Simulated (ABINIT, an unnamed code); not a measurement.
# AlN: heat capacity C_V against temperature, fitted and tested on a withheld row

System: AlN, 1 Al and 1 N in the cell, space group Fm-3m. Cell as run: a = 2.831, b = 2.831, c = 2.831 Å, angles 60.0, 60.0, 60.0°, 2 atoms.

Method: DFT LDA, scalar-relativistic, plane waves, PseudoDojo stringent norm-conserving pseudopotentials (ABINIT 10.8.3). Settings shared by all rows: cutoff 36 Ha, 8×8×8 k-mesh, ecutsm 0.5 Ha, nonlocal form spherical harmonics, fixed occupations, 4×4×4 q-mesh, DOS mesh 19×19×19. Electron-phonon coupling alone, on the mass shell and without the expansion of the lattice, changes the 4.77 eV Kohn-Sham gap of AlN (Fm-3m) by -210 meV at 0 K and by -232 meV at 300 K, in the last sum; the other sums gave -114, -147 and -200 meV at 0 K, so the value is not converged. These are harmonic frequencies at zero temperature: anharmonic shifts and linewidths and thermal expansion are left out. The structure comes from a database and need not be the phase that is stable at ambient conditions.

Harmonic thermodynamic functions per atom, summed over the density of states scaled to three modes an atom; melting is ignored.

The table, with one value held back:

```
temperature (K)  heat capacity C_V (J/mol-atom/K)
              0                              0.00
             50                              0.20
            100                              2.38
            200                             10.11
            300                             15.72
            400                             18.93
            500                             20.79
            600                             21.93
            700                             22.67
            800                                 ?
            900                             23.52
           1000                             23.78
```

**Question.** Choose a law, fit it, and give the withheld heat capacity C_V (temperature = 800 K).

**Law.** At high temperature the harmonic heat capacity approaches 3R as C_V = 3R (1 − Θ²/20T²), a straight line in 1/T², with Θ the second-moment Debye temperature. Only rows above 0.85 × 3R are used. In symbols, C_V = c0 + c1 (10⁴/T²), with heat capacity C_V in J/mol-atom/K.

**Fit.** Least squares on 4 rows: the means are 0.017633 for 10⁴/T² and 22.975 for the value; the sums about the means are Sxx = 1.9684e-4 and Sxy = -0.0204739. So c1 = Sxy/Sxx = -104.015 and c0 = 22.975 − c1 × 0.017633 = 24.8091.

```
temperature (K)    10⁴/T²  computed     fit  computed − fit
            600  0.027778     21.93  21.920           0.010
            700  0.020408     22.67  22.686          -0.016
            900  0.012346     23.52  23.525          -0.005
           1000      0.01     23.78  23.769           0.011
```

The intercept, 24.81, stands against 3R = 24.94 J/(mol K). From the slope, Θ = √(−20 × 10⁴ c1 / c0) = 916 K. The 1/T⁴ term that the line leaves out flattens the slope, so this Θ is somewhat low.

**Prediction.** At temperature = 800 K, 10⁴/T² = 0.015625, so the law predicts 23.184 J/mol-atom/K. The computed value is 23.17 J/mol-atom/K, 0.014 below the prediction (0.1 % of it). The row lies between fitted rows, so this is an interpolation. The miss is about equal to the rms residual of the fit, 0.011.

Measured cost of this study's runs, whether or not they are used above (ABINIT, LDA, AlN, 2 atoms, k-mesh 8×8×8, cutoff 36 Ha), on shared hosts:

| run | q-mesh | hardware | wall time |
| --- | --- | --- | --- |
| single point | – | 2 MPI ranks of Arm Neoverse N1 | 6.5 s |
| phonons by linear response | 4×4×4 | 2 MPI ranks of Arm Neoverse N1 | 26 min |
| phonon density of states | 4×4×4 | 1 thread of Arm Neoverse N1 | 10 s |

Each time is that of one step. Some steps read the files of earlier runs, which need not all be listed here.

[Host names and launcher messages were left out of these logs when they were recorded.]

[Logs are printed without paths, hosts, clocks, repeated set-up lines and the standing remarks that a program may print on its own settings, such as how far it seeks lower states.]

[Hosts, paths, dates, database ids (printed as entryN), source tags and the programs' standing remarks are cut or masked in the printed files.]
